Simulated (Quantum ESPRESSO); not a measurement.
**B K ELNES/XANES of Be2B (Fm-3m) from DFT**

What does one-electron theory with a core hole give for the B K edge of Be2B (Fm-3m)?

Program: Quantum ESPRESSO 7.5. Level of theory: X-ray absorption near-edge structure, plane-wave PAW LDA, one-electron final states by a Lanczos continued fraction. Results are calculated unless marked as measured.

### Step 1. Starting point

The structure is cubic, space group Fm-3m (No. 225). The conventional cell has a = 4.670 Å, b = 4.670 Å, c = 4.670 Å, α = 90.00°, β = 90.00°, γ = 90.00°. Nearest to B lie 8 Be at 2.02 Å. Nearest to Be lie 4 B at 2.02 Å. Farther neighbours are not listed.

As a file:

```cif
data_structure
_symmetry_space_group_name_H-M 'Fm-3m'
_symmetry_Int_Tables_number 225
_cell_length_a 4.6700
_cell_length_b 4.6700
_cell_length_c 4.6700
_cell_angle_alpha 90.000
_cell_angle_beta 90.000
_cell_angle_gamma 90.000
_cell_volume 101.85
loop_
_atom_site_label
_atom_site_type_symbol
_atom_site_symmetry_multiplicity
_atom_site_Wyckoff_symbol
_atom_site_fract_x
_atom_site_fract_y
_atom_site_fract_z
_atom_site_occupancy
B1 B 4 a 0.00000 0.00000 0.00000 1
Be1 Be 8 c 0.25000 0.25000 0.75000 1
```

### Step 2. Ground state of the crystal

A plain self-consistent run shows whether there is a gap, which decides the set-up of the core-hole run.

Contents of scf.in:

```
&control
   calculation='scf', prefix='x', pseudo_dir='../pp', outdir='tmp', tprnfor=.true.
/
&system
   ibrav=0, nat=3, ntyp=2, nbnd=8
   ecutwfc=57, ecutrho=350
   occupations='smearing', smearing='mv', degauss=0.015
/
&electrons
   conv_thr=3.0e-08, electron_maxstep=120
   mixing_beta=0.5
/
ATOMIC_SPECIES
B3 1.0 B.lda-n-kjpaw.UPF
Be 1.0 Be.lda-n-kjpaw.UPF
CELL_PARAMETERS angstrom
  0.00000000 2.33500000 2.33500000
  2.33500000 0.00000000 2.33500000
  2.33500000 2.33500000 0.00000000
ATOMIC_POSITIONS crystal
B3   0.00000000 0.00000000 0.00000000
Be   0.75000000 0.75000000 0.75000000
Be   0.25000000 0.25000000 0.25000000
K_POINTS automatic
10 10 10 0 0 0
```

Contents of B.lda-n-kjpaw.ld1.in:

```
&input
   title='B', zed=5., rel=1, iswitch=3, dft='PZ',
   config='[He] 2s2 2p1'
/
&inputp
   file_pseudopw='B.lda-n-kjpaw.UPF', author='',
   lpaw=.true.,
   pseudotype=3,
   lloc=-1,
   rcloc=1.2,
   which_augfun='PSQ',
   rmatch_augfun_nc=.true.,
   nlcc=.true.,
   new_core_ps=.true.,
   rcore=0.9,
   tm=.true.,
   lgipaw_reconstruction=.true., use_paw_as_gipaw=.true.
/
4
2S  1  0  2.00  0.00  1.00  1.20  0.0
2S  1  0  0.00  3.00  1.00  1.20  0.0
2P  2  1  1.00  0.00  1.00  1.40  0.0
2P  2  1  0.00  1.50  1.00  1.40  0.0
```

Contents of Be.lda-n-kjpaw.ld1.in:

```
&input
   title='Be', zed=4., rel=1, iswitch=3, dft='PZ',
   config='[He] 2s2 2p0'
/
&inputp
   file_pseudopw='Be.lda-n-kjpaw.UPF', author='',
   lpaw=.true.,
   pseudotype=3,
   lloc=-1,
   rcloc=0.9,
   which_augfun='PSQ',
   rmatch_augfun_nc=.true.,
   nlcc=.true.,
   new_core_ps=.true.,
   rcore=1.2,
   tm=.true.,
   lgipaw_reconstruction=.true., use_paw_as_gipaw=.true.
/
4
2S  1  0  2.00  0.00  1.40  1.80  0.0
2S  2  0  0.00  6.50  1.40  1.80  0.0
2P  2  1  0.00  0.00  1.70  1.80  0.0
2P  2  1  0.00  6.30  1.70  1.80  0.0
```

Launch:

```sh
$ OMP_NUM_THREADS=1 mpirun --oversubscribe --bind-to none -np 4 pw.x -nk 4 -in scf.in > scf.out
```

Log:

```text
     [... banner and references ...]
using ibrav=0 with symmetry is DISCOURAGED, use correct ibrav instead

     G-vector sticks info
     --------------------

     Using Slab Decomposition

     bravais-lattice index     =            0
     lattice parameter (alat)  =       6.2402  a.u.
     unit-cell volume          =     171.8254 (a.u.)^3
     number of atoms/cell      =            3
     number of atomic types    =            2
     number of electrons       =         7.00
     number of Kohn-Sham states=            8
     kinetic-energy cutoff     =      57.0000  Ry
     charge density cutoff     =     350.0000  Ry
     scf convergence threshold =      3.0E-08
     mixing beta               =       0.5000
     number of iterations used =            8  plain     mixing
     Exchange-correlation= SLA  PZ   NOGX NOGC
                           (   1   1   0   0   0   0   0)

     celldm(1)=   6.240232  celldm(2)=   0.000000  celldm(3)=   0.000000
     celldm(4)=   0.000000  celldm(5)=   0.000000  celldm(6)=   0.000000

     crystal axes: (cart. coord. in units of alat)
               a(1) = (   0.000000   0.707107   0.707107 )
               a(2) = (   0.707107   0.000000   0.707107 )
               a(3) = (   0.707107   0.707107   0.000000 )

     reciprocal axes: (cart. coord. in units 2 pi/alat)
               b(1) = ( -0.707107  0.707107  0.707107 )
               b(2) = (  0.707107 -0.707107  0.707107 )
               b(3) = (  0.707107  0.707107 -0.707107 )

     ../pp/B.lda-n-kjpaw.UPF
     Pseudo is Projector augmented-wave + core cor, Zval =  3.0
     Shape of augmentation charge: PSQ
     Using radial grid of 1059 points,  4 beta functions with:
                l(1) =   0
                l(2) =   0
                l(3) =   1
                l(4) =   1
     Q(r) pseudized with 0 coefficients

     PseudoPot. #2 for Be:     Pseudo is Projector augmented-wave + core cor, Zval =  2.0

     atomic species   valence    mass     pseudopotential
     B3                3.00     1.00000     B ( 1.00)
     Be                2.00     1.00000     Be( 1.00)

     48 Sym. Ops., with inversion, found

   Cartesian axes

     site n.     atom                  positions (alat units)
         1        B3     tau(   1) = (   0.0000000   0.0000000   0.0000000  )
         2        Be     tau(   2) = (   1.0606602   1.0606602   1.0606602  )
         3        Be     tau(   3) = (   0.3535534   0.3535534   0.3535534  )

     number of k points=    47  Marzari-Vanderbilt smearing, width (Ry)=  0.0150
                       cart. coord. in units 2pi/alat
        k(    1) = (   0.0000000   0.0000000   0.0000000), wk =   0.0020000
        k(    2) = (   0.0707107   0.0707107  -0.0707107), wk =   0.0160000
        k(    3) = (   0.1414214   0.1414214  -0.1414214), wk =   0.0160000
        k(    4) = (   0.2121320   0.2121320  -0.2121320), wk =   0.0160000
        k(    5) = (   0.2828427   0.2828427  -0.2828427), wk =   0.0160000
[...]
k(   45) = (  -0.1414214  -0.4242641   0.7071068), wk =   0.0480000
        k(   46) = (  -0.0707107  -0.3535534   0.6363961), wk =   0.0480000
        k(   47) = (  -0.7071068   0.2828427   0.0000000), wk =   0.0240000

     Dense  grid:    18907 G-vectors     FFT dimensions: (  40,  40,  40)

     Smooth grid:     9841 G-vectors     FFT dimensions: (  30,  30,  30)

     Initial potential from superposition of free atoms

     starting charge       6.9995, renormalised to       7.0000
     Starting wfcs are   12 randomized atomic wfcs
     Checking if some PAW data can be deallocated...

     per-process dynamical memory:    19.4 Mb

     Self-consistent Calculation

     iteration #  1     ecut=    57.00 Ry     beta= 0.50
     Davidson diagonalization with overlap
     ethr =  1.00E-02,  avg # of iterations =  3.7

     total energy              =     -23.81789477 Ry
[...]
total energy              =     -23.85165617 Ry
     estimated scf accuracy    <       0.00000045 Ry

     iteration #  9     ecut=    57.00 Ry     beta= 0.50
     Davidson diagonalization with overlap
     ethr =  6.48E-09,  avg # of iterations =  2.0

     total energy              =     -23.85165628 Ry
     estimated scf accuracy    <       0.00000046 Ry

     iteration # 10     ecut=    57.00 Ry     beta= 0.50
     Davidson diagonalization with overlap
     ethr =  6.48E-09,  avg # of iterations =  1.2

     End of self-consistent calculation

          k = 0.0000 0.0000 0.0000 (  1243 PWs)   bands (ev):

    -4.8063   8.7179   8.7179   8.7179  10.3457  10.3457  10.3457  16.2174

          k = 0.0707 0.0707-0.0707 (  1255 PWs)   bands (ev):

    -4.6553   7.1297   8.2241   8.2241  10.9410  10.9410  11.5990  16.1756

          k = 0.1414 0.1414-0.1414 (  1266 PWs)   bands (ev):

    -4.2037   4.9066   7.5268   7.5268  11.6770  11.6771  12.8809  16.1948

          k = 0.2121 0.2121-0.2121 (  1254 PWs)   bands (ev):

    -3.4595   2.7833   7.0096   7.0096  11.7192  11.7193  13.6882  16.3321

          k = 0.2828 0.2828-0.2828 (  1251 PWs)   bands (ev):

    -2.4611   0.9256   6.7100   6.7100  11.3962  11.3962  14.1287  16.4956

          k =-0.3536-0.3536 0.3536 (  1224 PWs)   bands (ev):

[...]
k = 0.1414-0.0000 0.0000 (  1255 PWs)   bands (ev):

[...]
k = 0.2121 0.0707-0.0707 (  1264 PWs)   bands (ev):

[...]
k =-0.2828-0.4243 0.4243 (  1235 PWs)   bands (ev):

[...]
k =-0.2121-0.3536 0.3536 (  1240 PWs)   bands (ev):

[...]
k =-0.1414-0.2828 0.2828 (  1255 PWs)   bands (ev):

[...]
k =-0.0707-0.2121 0.2121 (  1260 PWs)   bands (ev):

[...]
k = 0.0000-0.1414 0.1414 (  1261 PWs)   bands (ev):

[...]
k = 0.2828-0.0000 0.0000 (  1263 PWs)   bands (ev):

[...]
k = 0.0000-0.2828 0.2828 (  1259 PWs)   bands (ev):

[...]
k = 0.4950 0.0707-0.0707 (  1250 PWs)   bands (ev):

[...]
k = 0.5657-0.0000 0.0000 (  1258 PWs)   bands (ev):

[...]
k = 0.0000-0.5657 0.5657 (  1248 PWs)   bands (ev):

[...]
k =-0.7071 0.0000 0.0000 (  1234 PWs)   bands (ev):

[...]
k = 0.2828 0.1414 0.0000 (  1265 PWs)   bands (ev):

[...]
k = 0.3536 0.2121-0.0707 (  1257 PWs)   bands (ev):

[...]
k = 0.4243 0.1414-0.0000 (  1260 PWs)   bands (ev):

[...]
k = 0.0000-0.2828 0.4243 (  1244 PWs)   bands (ev):

[...]
k =-0.0000-0.4243 0.5657 (  1252 PWs)   bands (ev):

[...]
k =-0.7071 0.1414 0.0000 (  1250 PWs)   bands (ev):

[...]
k =-0.1414-0.4243 0.7071 (  1231 PWs)   bands (ev):

    -1.0745   1.8964   2.8893   3.7327  12.7448  13.4731  14.5233  18.7092

          k =-0.0707-0.3536 0.6364 (  1236 PWs)   bands (ev):

    -0.4891   1.4106   2.7565   3.2721  12.9063  14.1555  15.3814  16.2404

          k =-0.7071 0.2828 0.0000 (  1234 PWs)   bands (ev):

    -0.3218   2.0381   2.3343   2.6934  12.6726  13.5659  16.0160  16.3159

     the Fermi energy is     6.0264 ev

!    total energy              =     -23.85165634 Ry
     total all-electron energy =      -107.650820 Ry
     estimated scf accuracy    <       0.00000002 Ry
     smearing contrib. (-TS)   =       0.00013045 Ry
     internal energy E=F+TS    =     -23.85178679 Ry

     The total energy is F=E-TS. E is the sum of the following terms:
     one-electron contribution =       6.05040951 Ry
     hartree contribution      =       0.59470592 Ry
     xc contribution           =      -6.11843432 Ry
     ewald contribution        =     -12.00076256 Ry
     one-center paw contrib.   =     -12.37770533 Ry

     convergence has been achieved in  10 iterations

     Forces acting on atoms (cartesian axes, Ry/au):

     atom    1 type  1   force =     0.00000000   -0.00000000   -0.00000000
     atom    2 type  2   force =    -0.00000000    0.00000000    0.00000000
     atom    3 type  2   force =     0.00000000   -0.00000000   -0.00000000

     Total force =     0.000000     Total SCF correction =     0.000000

     XML data file, charge density, pseudopotentials, collected wavefunctions

=------------------------------------------------------------------------------=
   JOB DONE.
=------------------------------------------------------------------------------=
```

It took 3.2 s on 4 MPI ranks of Intel Xeon Platinum 8488C (Sapphire Rapids), shared host; peak memory 0.06 GiB.

Absorbing atoms carry a label of their own (element plus a letter or digit), as the spectrum program needs them as separate species.

The mesh shows no gap, so the system is treated as a metal and the core electron is put at the Fermi level (neutral cell).

### Step 3. Spectrum without a core hole, B atom 1

Without a hole the spectrum is the empty density of states of the right symmetry on the absorber, weighted by matrix elements. It needs only the small cell and serves as the baseline.

The absorber has 8 Be at 2.02 Å (cubic, site symmetry m-3m).

Contents of xspectra.in:

```
&input_xspectra
   calculation='xanes_dipole', edge='K'
   prefix='x', outdir='tmp', xiabs=1, xe0=6.0264
   xonly_plot=.false., x_save_file='xanes.sav'
   xniter=3000, xcheck_conv=20, xerror=0.005
   xcoordcrys=.false., xepsilon(1)=1, xepsilon(2)=0, xepsilon(3)=0
/
&plot
   xnepoint=413, xemin=-10, xemax=45, terminator=.true., cut_occ_states=.true.
   xgamma=0.4
/
&pseudos
   filecore='../B.wfc'
/
&cut_occ
   cut_desmooth=0.1, cut_stepl=0.05, cut_stepu=0.05, cut_ierror=1e-5
/
11 11 11 0 0 0
```

Launch:

```sh
$ OMP_NUM_THREADS=1 mpirun --oversubscribe --bind-to none -np 4 xspectra.x -nk 4 -in xspectra.in > xspectra.out
```

Log:

```text
     [... banner and references ...]
Reading input_file

     calculation: xanes_dipole

     xepsilon  [cartesian coordinates]:   1.000000   0.000000   0.000000

     xonly_plot: FALSE
        => complete calculation: Lanczos + spectrum plot

     filecore (core-wavefunction file): ../B.wfc

     main plot parameters:
        cut_occ_states: TRUE
        gamma_mode:  constant
        -> using xgamma [eV]:  0.40
        xemin [eV]: -10.00
        xemax [eV]:  45.00
        xnepoint:  413
        xe0 [eV]:   6.026400 (energy zero read in input file)

[...]
Results of STEP 1 successfully written in x_save_file
     x_save_file name:
     ->  xanes.sav
     x_save_file version:  2

     ... End STEP 1 ...

     ... Begin STEP 2 ...

     The spectrum is calculated using the following parameters:
        xe0 [eV]:    6.0264
        the occupied states are elimintate from the spectrum
        xemin [eV]: -10.00
        xemax [eV]:  45.00
        xnepoint:  413
        constant broadening parameter [eV]:    0.400
        Core level energy [eV]:  -188.0
         (from electron binding energy of neutral atoms in X-ray data booklet)

     Cross-section successfully written in xanes.dat

     ... End STEP 2 ...

                                END JOB XSpectra
```

Run time: 28 s. Hardware: 4 MPI ranks; peak memory 0.13 GiB; 1.8 min of CPU time.

The B K spectrum, B atom 1, no core hole (energy from the energy zero of the input (xe0, at the border of filled and empty states); intensity scaled to a mean of 1 over the first 20 eV; the points at xe0, where the cut of filled states can leave a spike, are interpolated):

```
E (eV)  intensity
 -2.00       0.05
 -1.25       0.09
 -0.50       0.22
  0.25       0.77
  1.00       0.75
  1.75       0.52
  2.50       0.28
  3.25       0.13
  4.00       0.14
  4.75       0.26
  5.50       0.49
  6.25       0.62
  7.00       0.67
  7.75       0.58
  8.50       0.79
  9.25       0.91
 10.00       1.02
 10.75       1.28
 11.50       1.34
 12.25       1.42
 13.00       1.49
 13.75       2.20
 14.50       2.05
 15.25       2.56
 16.00       1.77
 16.75       1.20
 17.50       1.27
 18.25       0.61
 19.00       0.73
 19.75       1.36
 20.50       0.59
 21.25       0.36
 22.00       0.38
 22.75       0.50
 23.50       0.62
 24.25       0.87
 25.00       0.93
 25.75       0.92
 26.50       0.77
 27.25       0.63
 28.00       0.51
 28.75       0.44
 29.50       0.38
 30.25       0.38
 31.00       0.43
 31.75       0.56
```

Main maxima below 24 eV (height): 0.7 eV (0.84), 10.8 eV (1.28), 12.6 eV (1.51), 13.9 eV (2.24), 15.4 eV (2.62), 17.2 eV (1.37) and 19.8 eV (1.36). A K edge sees empty p states on the absorber.

### Step 4. Another broadening

The final state's lifetime shortens with energy, so measured features broaden above the edge; the saved Lanczos coefficients are redrawn with a width that grows.

Contents of xspectra_plot.in:

```
&input_xspectra
   calculation='xanes_dipole', edge='K'
   prefix='x', outdir='tmp', xiabs=1, xe0=6.0264
   xonly_plot=.true., x_save_file='xanes.sav'
   xniter=3000, xcheck_conv=20, xerror=0.005
   xcoordcrys=.false., xepsilon(1)=1, xepsilon(2)=0, xepsilon(3)=0
/
&plot
   xnepoint=413, xemin=-10, xemax=45, terminator=.true., cut_occ_states=.true.
   gamma_mode='variable', gamma_energy(1)=4, gamma_energy(2)=25, gamma_value(1)=0.3, gamma_value(2)=2.5
/
&pseudos
   filecore='../B.wfc'
/
&cut_occ
   cut_desmooth=0.1, cut_stepl=0.05, cut_stepu=0.05, cut_ierror=1e-5
/
11 11 11 0 0 0
```

Launch:

```sh
$ OMP_NUM_THREADS=1 xspectra.x -in xspectra_plot.in > xspectra_plot.out
```

Log:

```text
     [... banner and references ...]
Reading input_file
     -------------------------------------------------------------------------

     calculation: xanes_dipole

     xonly_plot: TRUE
        => only the spectrum plot

     main plot parameters:
        cut_occ_states: TRUE
        gamma_mode:  variable
        -> first, constant up to point ( 4.00, 0.30) [eV]
        -> then, linear up to point (25.00, 2.50) [eV]
        -> finally, constant up to xemax
        xemin [eV]: -10.00
        xemax [eV]:  45.00
        xnepoint:  413
[...]
xemin [eV]: -10.00
        xemax [eV]:  45.00
        xnepoint:  413
        energy-dependent broadening parameter:
         -> first, constant up to point ( 4.00, 0.30) [eV]
         -> then, linear up to point (25.00, 2.50) [eV]
         -> finally, constant up to xemax
        Core level energy [eV]:  -188.0
         (from electron binding energy of neutral atoms in X-ray data booklet)

     Cross-section successfully written in xanes.dat

     -------------------------------------------------------------------------
                                END JOB XSpectra
     -------------------------------------------------------------------------
[key lines of the parts left out:]
Fermi level [eV]:   6.3045
```

Run time: 10 s. Hardware: 1 MPI rank; peak memory 0.13 GiB.

With a Lorentzian half width 0.3 eV up to 4 eV, rising linearly to 2.5 eV at 25 eV, the maxima are 0.7 eV (0.99), 6.7 eV (0.74) and 14.6 eV (1.86).

### Step 5. Supercell without a hole, the energy reference

The photon energy needs a difference of total energies, so the cell and mesh of the coming hole run are first run without a hole.

Contents of scf.in:

```
&control
   calculation='scf', prefix='x', pseudo_dir='../pp', outdir='tmp', tprnfor=.true.
/
&system
   ibrav=0, nat=18, ntyp=2, nbnd=26
   ecutwfc=57, ecutrho=350
   occupations='smearing', smearing='mv', degauss=0.015
/
&electrons
   conv_thr=1.8e-07, electron_maxstep=120
   mixing_beta=0.5
/
ATOMIC_SPECIES
B 1.0 B.lda-n-kjpaw.UPF
Be 1.0 Be.lda-n-kjpaw.UPF
CELL_PARAMETERS angstrom
  2.33500000 4.67000000 2.33500000
  4.67000000 -2.33500000 -2.33500000
  -2.33500000 4.67000000 -2.33500000
ATOMIC_POSITIONS crystal
B    0.00000000 0.00000000 0.00000000
B    0.50000000 0.33333333 0.16666667
B    0.00000000 0.66666667 0.33333333
B    0.00000000 0.33333333 0.66666667
B    0.50000000 0.66666667 0.83333333
B    0.50000000 0.00000000 0.50000000
Be   0.12500000 0.00000000 0.62500000
Be   0.62500000 0.33333333 0.79166667
Be   0.12500000 0.66666667 0.95833333
Be   0.12500000 0.33333333 0.29166667
Be   0.62500000 0.66666667 0.45833333
Be   0.62500000 0.00000000 0.12500000
Be   0.37500000 0.00000000 0.87500000
Be   0.87500000 0.33333333 0.04166667
Be   0.37500000 0.66666667 0.20833333
Be   0.37500000 0.33333333 0.54166667
Be   0.87500000 0.66666667 0.70833333
Be   0.87500000 0.00000000 0.37500000
K_POINTS automatic
5 5 5 0 0 0
```

Launch:

```sh
$ OMP_NUM_THREADS=1 mpirun --oversubscribe --bind-to none -np 4 pw.x -nk 4 -in scf.in > scf.out
```

Log:

```text
     [... banner and references ...]
[banner, memory and clock lines left out]
Found identity + ( -0.5000  0.3333  0.1667) symmetry
     This is a supercell, fractional translations are disabled
     using ibrav=0 with symmetry is DISCOURAGED, use correct ibrav instead

     G-vector sticks info

     bravais-lattice index     =            0
     lattice parameter (alat)  =      10.8084  a.u.
     unit-cell volume          =    1030.9521 (a.u.)^3
[...]
atom    1 type  1   force =     0.00000000    0.00000000    0.00000000
     atom    2 type  1   force =     0.00000032    0.00000000   -0.00000032
     atom    3 type  1   force =    -0.00000015   -0.00000000    0.00000015
[...]
atom   17 type  2   force =     0.00004930   -0.00100656    0.00004787
     atom   18 type  2   force =     0.00004954   -0.00100738    0.00004954

     Total force =     0.003495     Total SCF correction =     0.000011

     XML data file, charge density, pseudopotentials, collected wavefunctions
[key lines of the parts left out:]
!    total energy              =    -143.11132555 Ry
the Fermi energy is     6.0223 ev
convergence has been achieved in  15 iterations
```

Wall time 63 s (4 MPI ranks); peak memory 0.19 GiB.

Reference energy: -8788.003 eV with the cores included.

[end of part 1 of 3]

[Banner, clock and machine lines of the logs are left out without a mark of their own.]

[Logs are printed without paths, hosts, clocks, repeated set-up lines and the standing remarks that a program may print on its own settings, such as how far it seeks lower states.]

[Hosts, paths, dates, database ids (printed as entryN), source tags and the programs' standing remarks are cut or masked in the printed files.]

[Lists of maxima count a maximum above −3 eV only where it reaches 4 % of the highest in the window and stands out from its surroundings by 2 % of it (1.5 % where it reaches 55 %); shoulders and weaker maxima are passed over, and of the rest the first, up to two pre-edge ones and the few strongest are named.]
